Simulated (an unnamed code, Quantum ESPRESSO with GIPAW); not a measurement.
## 35Cl and 71Ga NMR of GaCl3, calculated

Aim: the magnetic shielding tensor of every site in GaCl3 and the field gradients at its nuclei.

Calculated with Quantum ESPRESSO with GIPAW 8.0dev (patched build); DFT, PBEsol, plane-wave PAW (pslibrary 1.0.0 recipes), scalar-relativistic, GIPAW; a patched development version of the program.

**1. Set-up**

Symmetry: C2/m, No. 12, monoclinic system. Conventional cell: a = 12.093 Å, b = 6.976 Å, c = 7.274 Å, α = 90.00°, β = 124.67°, γ = 90.00°. Nearest to Ga lie 4 Cl at 2.11 to 2.31 Å. Nearest to Cl lie 1 Ga at 2.11 Å. Cl has 1 Ga at 2.13 Å nearest. Nearest to Cl lie 2 Ga at 2.31 Å. Farther neighbours and most contacts between anions are not listed.

The cell is an entry of the Crystallography Open Database; it need not be the form that is stable at ambient conditions.

This structure had its atoms and cell relaxed beforehand (DFT, PBEsol, plane-wave PAW, default files (PAW set soft_2), scalar-relativistic, the unnamed code), starting from the database entry, since shieldings follow bond lengths closely.

**2. The SCF step**

The shielding is a linear response of the occupied states, which this run provides. It is converged far beyond what an energy needs, since the response uses the wavefunctions themselves. No empty states are asked for: the response is solved without them. The mesh has a spacing of 0.37 Å⁻¹ at most. The PAW files were made with ld1.x from the pslibrary 1.0.0 recipes, with GIPAW reconstruction switched on.

Input file scf.in:

```
&control
  calculation = 'scf'
  prefix = 'x'
  outdir = './tmp/'
  pseudo_dir = './'
/
&system
  ibrav = 0
  nat = 8
  ntyp = 2
  ecutwfc = 70
  ecutrho = 420
  nbnd = 34
/
&electrons
  conv_thr = 1.0d-10
  mixing_beta = 0.7
  electron_maxstep = 100
/
ATOMIC_SPECIES
  Ga 69.723 Ga.pbesol-dn-kjpaw_psl.1.0.0-gipaw.UPF
  Cl 35.450 Cl.pbesol-n-kjpaw_psl.1.0.0-gipaw.UPF
CELL_PARAMETERS angstrom
  6.27869410 -3.48808367 -0.06286173
  6.27869410 3.48808367 -0.06286173
  -4.38299252 -0.00000000 5.80460006
ATOMIC_POSITIONS crystal
  Ga 0.65750158 0.65750158 0.22733701
  Ga 0.34249842 0.34249842 0.77266299
  Cl 0.81022054 0.81022054 0.18726525
  Cl 0.18977946 0.18977946 0.81273475
  Cl 0.70032819 0.70032819 0.55907747
  Cl 0.29967181 0.29967181 0.44092253
  Cl 0.73446989 0.26553011 0.00000000
  Cl 0.26553011 0.73446989 0.00000000
K_POINTS automatic
  3 3 3 0 0 0
```

Run with:

```bash
$ mpirun -np 4 pw.x -nk 4 -in scf.in > scf.out
```

Output:

```text
[...]
as large as its charge; the limit is 4.5
     Functions over the limit replaced by smooth ones with the moment of the charge, as mend_augmentation asks: 1
     This moves results (see INPUT_PW). Waves and levels in the save fit builds from 8.0dev_s219 on
     using ibrav=0 with symmetry is DISCOURAGED, use correct ibrav instead

     bravais-lattice index     =            0
     lattice parameter (alat)  =      13.5735  a.u.
     unit-cell volume          =    1702.7835 (a.u.)^3
     number of atoms/cell      =            8
     number of atomic types    =            2
     number of electrons       =        68.00
     number of Kohn-Sham states=           34
     kinetic-energy cutoff     =      70.0000  Ry
     charge density cutoff     =     420.0000  Ry
     scf convergence threshold =      1.0E-10
     mixing beta               =       0.7000
     number of iterations used =            8  plain     mixing
     Exchange-correlation= SLA-PW-PSX-PSC
                           (   1   4  10   8   0   0   0)
[...]
Ga               13.00    69.72300     Ga( 1.00)
     Cl                7.00    35.45000     Cl( 1.00)

      4 Sym. Ops., with inversion, found
[...]
number of k points=    10
[...]
Dense  grid:   247351 G-vectors     FFT dimensions: (  90,  90,  90)

     Smooth grid:   134679 G-vectors     FFT dimensions: (  75,  75,  75)

     Initial potential from superposition of free atoms

     starting charge      67.9945, renormalised to      68.0000
     Starting wfcs are   42 randomized atomic wfcs

     Self-consistent Calculation

     iteration #  1     ecut=    70.00 Ry     beta= 0.70
     Davidson diagonalization with overlap
     ethr =  1.00E-02,  avg # of iterations =  2.0

     Threshold (ethr) on eigenvalues was too large:
     Diagonalizing with lowered threshold

     Davidson diagonalization with overlap
     ethr =  5.36E-04,  avg # of iterations =  6.0

     total energy              =   -1018.04152421 Ry
     estimated scf accuracy    <       0.27567478 Ry

     iteration #  2     ecut=    70.00 Ry     beta= 0.70
     Davidson diagonalization with overlap
     ethr =  4.05E-04,  avg # of iterations =  3.4

     total energy              =   -1018.12665628 Ry
     estimated scf accuracy    <       0.12754051 Ry

     iteration #  3     ecut=    70.00 Ry     beta= 0.70
[...]
total energy              =   -1018.16094707 Ry
     estimated scf accuracy    <       0.00528477 Ry

[...]
total energy              =   -1018.17436969 Ry
[...]
iteration # 19     ecut=    70.00 Ry     beta= 0.70
     Davidson diagonalization with overlap
     ethr =  1.82E-12,  avg # of iterations =  6.1

     total energy              =   -1018.17436970 Ry
     estimated scf accuracy    <          4.3E-10 Ry

     iteration # 20     ecut=    70.00 Ry     beta= 0.70
     Davidson diagonalization with overlap
     ethr =  6.32E-13,  avg # of iterations =  1.8

     End of self-consistent calculation
     [one-electron energies left out]

!    total energy              =   -1018.17436970 Ry
     total all-electron energy =    -13300.713839 Ry
     estimated scf accuracy    <          8.0E-11 Ry

     The total energy is the sum of the following terms:
     one-electron contribution =    -418.26845694 Ry
     hartree contribution      =     248.15361675 Ry
     xc contribution           =    -140.02820238 Ry
     ewald contribution        =    -224.92903623 Ry
     one-center paw contrib.   =    -483.10229089 Ry

     convergence has been achieved in  20 iterations
[...]
JOB DONE.
```

It took 3 min on 4 MPI ranks of Arm Neoverse V1, shared host; peak memory 1.8 GiB; 12 min of CPU time.

It converged in 20 cycles to an estimated accuracy of 8e-11 Ry, on 10 irreducible k-points.

**3. GIPAW: job nmr**

A uniform field breaks periodicity, so gipaw.x applies it as a wave of small q and takes the limit. It solves for the first-order states, builds the induced current and gets the field at each nucleus by Biot–Savart; the PAW spheres add what the smooth waves miss near the nuclei. pawproj makes the reconstruction use the PAW data sets' own projectors.

Input file nmr.in:

```
&inputgipaw
  job = 'nmr'
  prefix = 'x'
  tmp_dir = './tmp/'
  restart_mode = 'from_scratch'
  verbosity = 'low'
  q_gipaw = 0.01
  spline_ps = .true.
  conv_threshold = 1.0d-14
  use_nmr_macroscopic_shape = .false.
  pawproj(1) = .true.
  pawproj(2) = .true.
/
```

Run with:

```bash
$ mpirun -np 4 gipaw.x -in nmr.in > nmr.out
```

Output:

```text
[banner, memory and clock lines left out]
[a note of our patched build left out]

     Parallelizing q-star over 1 images

     IMPORTANT: XC functional enforced from input :
     Exchange-correlation= PBESOL
                           (   1   4  10   8   0   0   0)
     Any further DFT definition will be discarded
     Please, verify this is what you really want

     In Ga.pbesol-dn-kjpaw_psl.1.0.0-gipaw.UPF the largest augmentation function (projectors 3 and 5, L = 1) is 7.7 times
     as large as its charge; the limit is 4.5
     Functions over the limit replaced by smooth ones with the moment of the charge, as in the saved run: 1

[...]
alpha_pv=     29.2183 eV

     spline_ps is .false., expect some extrapolation errors

     q-space interpolation up to    84.00 Rydberg

     GIPAW job: nmr
     NMR macroscopic correction: no
[...]
Computing the magnetic susceptibility     isolve=0    ethr=  0.1000E-13
     Starting from scratch
     k-point #    1 of    10      pool #  1    cpu time:       2.0
[...]
End of magnetic susceptibility calculation

     f-sum rule (1st term):
           -56.8162          0.0000          0.0473
            -0.0000        -56.5691          0.0000
             0.0467          0.0000        -56.7663

     f-sum rule (2nd term):
            -1.0169          0.0000         -0.0488
             0.0000         -1.2716         -0.0000
            -0.0483         -0.0000         -1.0722

     f-sum rule (should be   -57.8304):
           -57.8331          0.0000         -0.0015
            -0.0000        -57.8406          0.0000
            -0.0016          0.0000        -57.8385

[... susceptibilities left out ...]
     Contributions to the NMR chemical shifts: -------------------------------

     Macroscopic shape contribution in ppm:                    0.00
             0.0000          0.0000          0.0000
             0.0000          0.0000          0.0000
             0.0000          0.0000          0.0000

     Core contribution in ppm:

     Atom  1  Ga  pos: (  1.010759  0.000000  0.172208)  core sigma:        2361.94
     Atom  2  Ga  pos: (  0.127291 -0.000000  0.618413)  core sigma:        2361.94
     Atom  3  Cl  pos: (  1.302203 -0.000000  0.137152)  core sigma:        1049.87
     Atom  4  Cl  pos: ( -0.164153 -0.000000  0.653469)  core sigma:        1049.87
     Atom  5  Cl  pos: (  0.883201 -0.000000  0.439546)  core sigma:        1049.87
     Atom  6  Cl  pos: (  0.254850 -0.000000  0.351075)  core sigma:        1049.87
     Atom  7  Cl  pos: (  0.874129 -0.227725 -0.008752)  core sigma:        1049.87
     Atom  8  Cl  pos: (  0.874129  0.227725 -0.008752)  core sigma:        1049.87

     Bare contribution in ppm:

     Atom  1  Ga  pos: (  1.010759  0.000000  0.172208)  bare sigma:        -202.50
[...]
Atom  2  Ga  pos: (  0.127291 -0.000000  0.618413)  bare sigma:        -202.50
[...]
Atom  3  Cl  pos: (  1.302203 -0.000000  0.137152)  bare sigma:          65.01
[...]
Atom  4  Cl  pos: ( -0.164153 -0.000000  0.653469)  bare sigma:          65.01
[...]
Atom  5  Cl  pos: (  0.883201 -0.000000  0.439546)  bare sigma:          64.01
[...]
Atom  6  Cl  pos: (  0.254850 -0.000000  0.351075)  bare sigma:          64.01
[...]
Atom  7  Cl  pos: (  0.874129 -0.227725 -0.008752)  bare sigma:          49.46
[...]
Atom  8  Cl  pos: (  0.874129  0.227725 -0.008752)  bare sigma:          49.46
[...]
Diamagnetic contribution in ppm:

     Atom  1  Ga  pos: (  1.010759  0.000000  0.172208)  dia sigma:         255.93
[...]
Atom  2  Ga  pos: (  0.127291 -0.000000  0.618413)  dia sigma:         255.93
[...]
Atom  3  Cl  pos: (  1.302203 -0.000000  0.137152)  dia sigma:          -8.12
[...]
Atom  4  Cl  pos: ( -0.164153 -0.000000  0.653469)  dia sigma:          -8.12
[...]
Atom  5  Cl  pos: (  0.883201 -0.000000  0.439546)  dia sigma:          -8.12
[...]
Atom  6  Cl  pos: (  0.254850 -0.000000  0.351075)  dia sigma:          -8.12
[...]
Atom  7  Cl  pos: (  0.874129 -0.227725 -0.008752)  dia sigma:          -8.16
[...]
Atom  8  Cl  pos: (  0.874129  0.227725 -0.008752)  dia sigma:          -8.16
[...]
Paramagnetic contribution in ppm:

     Atom  1  Ga  pos: (  1.010759  0.000000  0.172208)  para sigma:       -2253.29
[...]
Atom  2  Ga  pos: (  0.127291 -0.000000  0.618413)  para sigma:       -2253.29
[...]
Atom  3  Cl  pos: (  1.302203 -0.000000  0.137152)  para sigma:        -545.60
[...]
Atom  4  Cl  pos: ( -0.164153 -0.000000  0.653469)  para sigma:        -545.60
[...]
Atom  5  Cl  pos: (  0.883201 -0.000000  0.439546)  para sigma:        -557.73
[...]
Atom  6  Cl  pos: (  0.254850 -0.000000  0.351075)  para sigma:        -557.73
[...]
Atom  7  Cl  pos: (  0.874129 -0.227725 -0.008752)  para sigma:        -711.46
[...]
Atom  8  Cl  pos: (  0.874129  0.227725 -0.008752)  para sigma:        -711.46
[...]
Paramagnetic US occ-occ contribution in ppm:

     Atom  1  Ga  pos: (  1.010759  0.000000  0.172208)  para_oo sigma:          -3.78
[...]
Atom  2  Ga  pos: (  0.127291 -0.000000  0.618413)  para_oo sigma:          -3.78
[...]
Atom  3  Cl  pos: (  1.302203 -0.000000  0.137152)  para_oo sigma:           8.77
[...]
Atom  4  Cl  pos: ( -0.164153 -0.000000  0.653469)  para_oo sigma:           8.77
[...]
Atom  5  Cl  pos: (  0.883201 -0.000000  0.439546)  para_oo sigma:           8.63
[...]
Atom  6  Cl  pos: (  0.254850 -0.000000  0.351075)  para_oo sigma:           8.63
[...]
Atom  7  Cl  pos: (  0.874129 -0.227725 -0.008752)  para_oo sigma:          12.05
[...]
Atom  8  Cl  pos: (  0.874129  0.227725 -0.008752)  para_oo sigma:          12.05
[...]
Paramagnetic US L_R Q_R contribution in ppm:

     Atom  1  Ga  pos: (  1.010759  0.000000  0.172208)  para_lq sigma:        1251.20
[...]
Atom  2  Ga  pos: (  0.127291 -0.000000  0.618413)  para_lq sigma:        1251.20
[...]
Atom  3  Cl  pos: (  1.302203 -0.000000  0.137152)  para_lq sigma:         176.23
[...]
Atom  4  Cl  pos: ( -0.164153 -0.000000  0.653469)  para_lq sigma:         176.23
[...]
Atom  5  Cl  pos: (  0.883201 -0.000000  0.439546)  para_lq sigma:         179.26
[...]
Atom  6  Cl  pos: (  0.254850 -0.000000  0.351075)  para_lq sigma:         179.26
[...]
Atom  7  Cl  pos: (  0.874129 -0.227725 -0.008752)  para_lq sigma:         213.39
[...]
Atom  8  Cl  pos: (  0.874129  0.227725 -0.008752)  para_lq sigma:         213.39
[...]
Total NMR chemical shifts in ppm: ---------------------------------------
     (adopting the Simpson convention for anisotropy and asymmetry)-----------

     Atom  1  Ga  pos: (  1.010759  0.000000  0.172208)  Total sigma:        1409.49
          1612.6067          0.0000       -198.5538
            -0.0000       1177.4331         -0.0000
          -201.5722         -0.0000       1438.4293

     Ga      1    anisotropy:    501.34    eta:    0.3886
[...]
Atom  2  Ga  pos: (  0.127291 -0.000000  0.618413)  Total sigma:        1409.49
[... its tensor is left out ...]
     Atom  3  Cl  pos: (  1.302203 -0.000000  0.137152)  Total sigma:         746.17
           933.2848         -0.0000        -38.2809
             0.0000        661.8437          0.0000
           -42.5944          0.0000        643.3918

     Cl      3    anisotropy:    288.97    eta:    0.1245
[...]
Atom  4  Cl  pos: ( -0.164153 -0.000000  0.653469)  Total sigma:         746.17
[... its tensor is left out ...]
     Atom  5  Cl  pos: (  0.883201 -0.000000  0.439546)  Total sigma:         735.91
           683.4945         -0.0000       -110.3514
            -0.0000        662.9223          0.0000
          -111.4625         -0.0000        861.3200

     Cl      5    anisotropy:    267.96    eta:    0.1828
[...]
Atom  6  Cl  pos: (  0.254850 -0.000000  0.351075)  Total sigma:         735.91
[... its tensor is left out ...]
     Atom  7  Cl  pos: (  0.874129 -0.227725 -0.008752)  Total sigma:         605.15
           512.7195          0.0000        159.2620
             0.0000        695.5763         -0.0000
           161.4318         -0.0000        607.1573

     Cl      7    anisotropy:   -318.55    eta:    0.1484
[...]
Atom  8  Cl  pos: (  0.874129  0.227725 -0.008752)  Total sigma:         605.15
[... its tensor is left out ...]
```

It took 34 min on 4 MPI ranks; peak memory 1 GiB; 2.3 h of CPU time.

The f-sum rule is met to 0.010 of 57.8 (0.02 %). Converged shieldings require that this miss be small, but a small miss does not prove them. This build smooths some augmentation functions of the files as it reads them, which, it says, moves results; by how much was not measured here.

From the symmetric part of each tensor, with principal values σ11 ≤ σ22 ≤ σ33: σ_iso is their mean, the span is σ33 − σ11 and the skew 3(σ_iso − σ22)/span. (gipaw.x prints an anisotropy in another convention.)

| site | atom no. | atoms in cell | σ_iso (ppm) | span (ppm) | skew |
| --- | --- | --- | --- | --- | --- |
| Ga | 1 | 2 | 1409 | 566 | 0.54 |
| Cl(1) | 3 | 2 | 746.2 | 301.0 | 0.84 |
| Cl(2) | 5 | 2 | 735.9 | 284.3 | 0.77 |
| Cl(3) | 7 | 2 | 605.2 | 334.3 | -0.81 |

The macroscopic shape term is switched off. For a spherical sample the valence susceptibility of this run would add about 5 ppm to every site, a rough estimate, since the susceptibility converges slowly and lacks part of the PAW terms. Differences within the crystal don't depend on it, but shieldings of different compounds can't be compared to better than a few ppm without it.

In this run the largest span is that of Ga (site symmetry m), with principal values 1177, 1307 and 1744 ppm. On Cl(1) the most shielded direction lies along its short bond to Ga: a field along the bond can't mix the bonding orbital with those across it, so the paramagnetic term is smallest there. On Cl(2) the most shielded direction lies along its short bond to Ga: a field along the bond can't mix the bonding orbital with those across it, so the paramagnetic term is smallest there.

How the isotropic values are made up (ppm). The core part is that of the free atom's core; bare is the current of the smooth valence states; the last two are what the PAW spheres add to the diamagnetic and the paramagnetic current:

| site | core | bare | reconstruction, dia | reconstruction, para |
| --- | --- | --- | --- | --- |
| Ga | 2361.9 | -202.5 | 255.9 | -1005.9 |
| Cl(1) | 1049.9 | 65.0 | -8.1 | -360.6 |
| Cl(2) | 1049.9 | 64.0 | -8.1 | -369.8 |
| Cl(3) | 1049.9 | 49.5 | -8.2 | -486.0 |

(Continued in part 2 of 2.)

[Banner, clock, file and message-heading lines were taken out of the pw.x and gipaw.x logs.]

[Logs are printed without paths, hosts, clocks, repeated set-up lines and the standing remarks that a program may print on its own settings, such as how far it seeks lower states.]

[Hosts, paths, dates, database ids (printed as entryN), source tags and the programs' standing remarks are cut or masked in the printed files.]

[Where no reference line passes its bar on scatter, no shift is given, so a measured shift of this compound may stand uncompared.]
